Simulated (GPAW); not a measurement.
# Cost against accuracy in the optics of LiBr

Aim: to see which settings the spectrum of LiBr depends on, and what each costs.

Program: GPAW 26.7.0. Level of theory: DFT, PBE, plane-wave PAW (GPAW data sets), scalar-relativistic, RPA, optical limit. Results are calculated unless marked as measured.

Most raw output is cut from this account.

## 1. The starting structure

It takes space group Fm-3m (No. 225, cubic). Conventional cell: a = 5.501 Å, b = 5.501 Å, c = 5.501 Å, α = 90.00°, β = 90.00°, γ = 90.00°. Nearest to Br lie 6 Li at 2.75 Å. Nearest to Li lie 6 Br at 2.75 Å. Farther neighbours and most contacts between anions are not listed.

## 2. Ground state

First the ground state: is it a metal or has it a gap?

This step: DFT, PBE, plane-wave PAW (GPAW data sets), scalar-relativistic, ground state (GPAW 26.7.0).

The input, gs.py:

```python
from ase import Atoms
from ase.dft.bandgap import bandgap
from gpaw import GPAW, PW, FermiDirac

atoms = Atoms(['Br', 'Li'],
              cell=[[0.000000000000, 2.750650000000, 2.750650000000],
                    [2.750650000000, 0.000000000000, 2.750650000000],
                    [2.750650000000, 2.750650000000, 0.000000000000]],
              scaled_positions=[[0.500000000000, 0.500000000000, 0.500000000000],
                                [0.000000000000, 0.000000000000, 0.000000000000]],
              pbc=[True, True, True])
atoms.calc = GPAW(mode=PW(500), xc='PBE', kpts={'size': (7, 7, 7), 'gamma': True},
                  occupations=FermiDirac(0.05), maxiter=150, txt='gs.txt')
print('energy (eV)', atoms.get_potential_energy())
print('Fermi level (eV)', atoms.calc.get_fermi_level())
print('valence electrons', atoms.calc.get_number_of_electrons())
print('gap (eV)', bandgap(atoms.calc, output=None)[0])
print('direct gap (eV)', bandgap(atoms.calc, direct=True, output=None)[0])
atoms.calc.write('gs.gpw')
```

On the command line:

```console
$ OMP_NUM_THREADS=1 python gs.py
```

Run time: 4.5 s. Hardware: 1 thread of Arm Neoverse V1, shared host; peak memory 0.13 GiB.

Read-outs, printed or worked out from the files:

* energy: -6.609 eV
* Fermi energy: 3.112 eV
* gap on the k-mesh: 4.936 eV
* direct gap on the mesh: 4.936 eV
* electrons: 8

There is a gap, 4.94 eV on this mesh (points off the mesh can give less), so no carriers' term is needed.

## 3. Bands for the response

The response needs many more empty bands than the density does.

This step: DFT, PBE, plane-wave PAW (GPAW data sets), scalar-relativistic, bands at fixed density (GPAW 26.7.0).

The input, nscf.py:

```python
from ase.dft.bandgap import bandgap
from gpaw import GPAW, FermiDirac

calc = GPAW('gs.gpw').fixed_density(kpts={'size': (11, 11, 11), 'gamma': True}, nbands=32, convergence={'bands': 26},
                                    occupations=FermiDirac(0.001), txt='nscf.txt')
print('gap (eV)', bandgap(calc, output=None)[0])
print('direct gap (eV)', bandgap(calc, direct=True, output=None)[0])
print('top band over the Fermi level (eV)', min(calc.get_eigenvalues(kpt=k)[25] for k in range(len(calc.get_ibz_k_points()))) - calc.get_fermi_level())
calc.write('full.gpw', mode='all')
```

On the command line:

```console
$ OMP_NUM_THREADS=1 python nscf.py
```

Wall time 37 s (1 thread); peak memory 0.17 GiB.

Numbers from this step:

```
gap on the k-mesh : 4.930 eV
```

## 4. Dielectric function, RPA

Local fields let the induced charge screen the field inside the cell, which as a rule lowers ε, most along directions where the density is uneven.

This step: DFT, PBE, plane-wave PAW (GPAW data sets), scalar-relativistic, RPA, optical limit (GPAW 26.7.0).

The input, df.py:

```python
from gpaw.response.df import DielectricFunction

df = DielectricFunction('full.gpw', frequencies={'type': 'nonlinear', 'domega0': 0.03, 'omega2': 8},
                        ecut=60,
                        eta=0.15,
                        nbands=26,
                        txt='df.txt')
for direction in ['x']:
    df.get_dielectric_function(xc='RPA', direction=direction, filename=f'df_{direction}.csv')
```

On the command line:

```console
$ OMP_NUM_THREADS=1 python df.py
```

Elapsed: 6.2 s, on 1 thread; peak memory 0.24 GiB.

Read-outs, printed or worked out from the files:

- electronic dielectric constant ε∞, mean over x, y and z (by symmetry where fewer were run): 3.119
- main peak of Im epsilon, first axis: 7.810 eV

The Im ε, E ∥ x has structure finer than the step of the table below, so its rows give means over 0.5 eV, whole bins alone (the curve runs from 0 to 21.9 eV). Peaks (eV: height): 7.04: 4.56, 7.79: 6.09, 8.89: 4.19.

Values under the direct gap are tails of Lorentzian lines. Table of Im ε, E ∥ x by photon energy; means over each step:

photon energy (eV), Im ε, E ∥ x and a bar:
```
      0.5       0.00 
      1.0       0.01 
      1.5       0.01 
      2.0       0.02 
      2.5       0.03 
      3.0       0.04 
      3.5       0.06 
      4.0       0.08 
      4.5       0.14 #
      5.0       0.37 ##
      5.5       0.92 ######
      6.0       2.26 ##############
      6.5       3.60 #######################
      7.0       3.83 ########################
      7.5       4.70 ##############################
      8.0       4.22 ###########################
      8.5       3.20 ####################
      9.0       3.94 #########################
      9.5       3.53 ######################
     10.0       3.49 ######################
     10.5       3.13 ####################
     11.0       3.29 #####################
     11.5       2.74 #################
     12.0       2.64 #################
     12.5       1.66 ###########
     13.0       1.22 ########
     13.5       0.90 ######
     14.0       0.70 ####
     14.5       0.69 ####
     15.0       0.71 ####
     15.5       0.55 ###
     16.0       0.57 ####
     16.5       0.56 ####
     17.0       0.53 ###
     17.5       0.54 ###
     18.0       0.44 ###
     18.5       0.49 ###
     19.0       0.58 ####
     19.5       0.63 ####
     20.0       0.64 ####
     20.5       0.57 ####
     21.0       0.47 ###
     21.5       0.39 ##
```

## 5. ALDA kernel

ALDA on top of RPA lets exchange and correlation respond too.

This step: DFT, PBE, plane-wave PAW (GPAW data sets), scalar-relativistic, linear-response TDDFT with the ALDA kernel, optical limit (GPAW 26.7.0).

Edit df.py of step 4 so:

```diff
@@ -8,2 +8,2 @@
 for direction in ['x']:
-    df.get_dielectric_function(xc='RPA', direction=direction, filename=f'df_{direction}.csv')
+    df.get_dielectric_function(xc='ALDA', direction=direction, filename=f'df_{direction}.csv')
```

On the command line:

```console
$ OMP_NUM_THREADS=1 python df.py
```

Elapsed: 7 s, on 1 thread; peak memory 0.47 GiB.

Read-outs, printed or worked out from the files:

| Item | Value |
| --- | --- |
| electronic dielectric constant ε∞, mean over x, y and z (by symmetry where fewer were run) | 3.356 |
| main peak of Im epsilon, first axis | 7.631 eV |

The Im ε has structure finer than the step of the table below, so its rows give means over 1 eV, whole bins alone (the curve runs from 0 to 21.9 eV). Peaks (eV: height): base run 7.0: 4.56, 7.8: 6.09, 8.9: 4.19; ALDA kernel 6.5: 5.05, 7.0: 5.50, 7.6: 6.64, 8.9: 4.48.

The runs together. The Im ε by photon energy; means over each step:

```tsv
photon energy (eV)	base run	ALDA kernel
1	0.00943	0.0113
2	0.0213	0.0256
3	0.0402	0.0490
4	0.0838	0.105
5	0.415	0.552
6	2.27	3.14
7	3.81	4.81
8	4.20	4.44
9	3.72	4.02
10	3.41	3.72
11	3.13	3.21
12	2.44	2.11
13	1.23	1.08
14	0.757	0.743
15	0.665	0.663
16	0.561	0.576
17	0.547	0.565
18	0.457	0.485
19	0.571	0.618
20	0.633	0.587
21	0.476	0.397
```

ε∞ goes from 3.12 to 3.36 and the main peak goes from 7.81 to 7.63 eV, at about the same cost with the bands' step included (this step alone took 7 s, against 6.2 s).

## 6. Results

```
electronic dielectric constant ε∞, mean over x, y and z (by symmetry where fewer were run) (RPA) : 3.12
main peak of Im epsilon, first axis                                                              : 7.81 eV
```

**Reading.** ε∞ moves in “ALDA kernel” (+8 %). On the mesh the gap is 4.93 eV and the least direct gap 4.94 eV. In the base spectrum excitons and phonon-assisted transitions are missing; PBE gaps are as a rule too small, which pulls the onset down and ε∞ up. The sum runs over mesh points, so small or evenly spaced maxima can still be ripples of the mesh.

[Machine, clock and banner lines and Python warnings are left out of the logs.]

[Logs are printed without paths, hosts, clocks, repeated set-up lines and the standing remarks that a program may print on its own settings, such as how far it seeks lower states.]

[Hosts, paths, dates, database ids (printed as entryN), source tags and the programs' standing remarks are cut or masked in the printed files.]
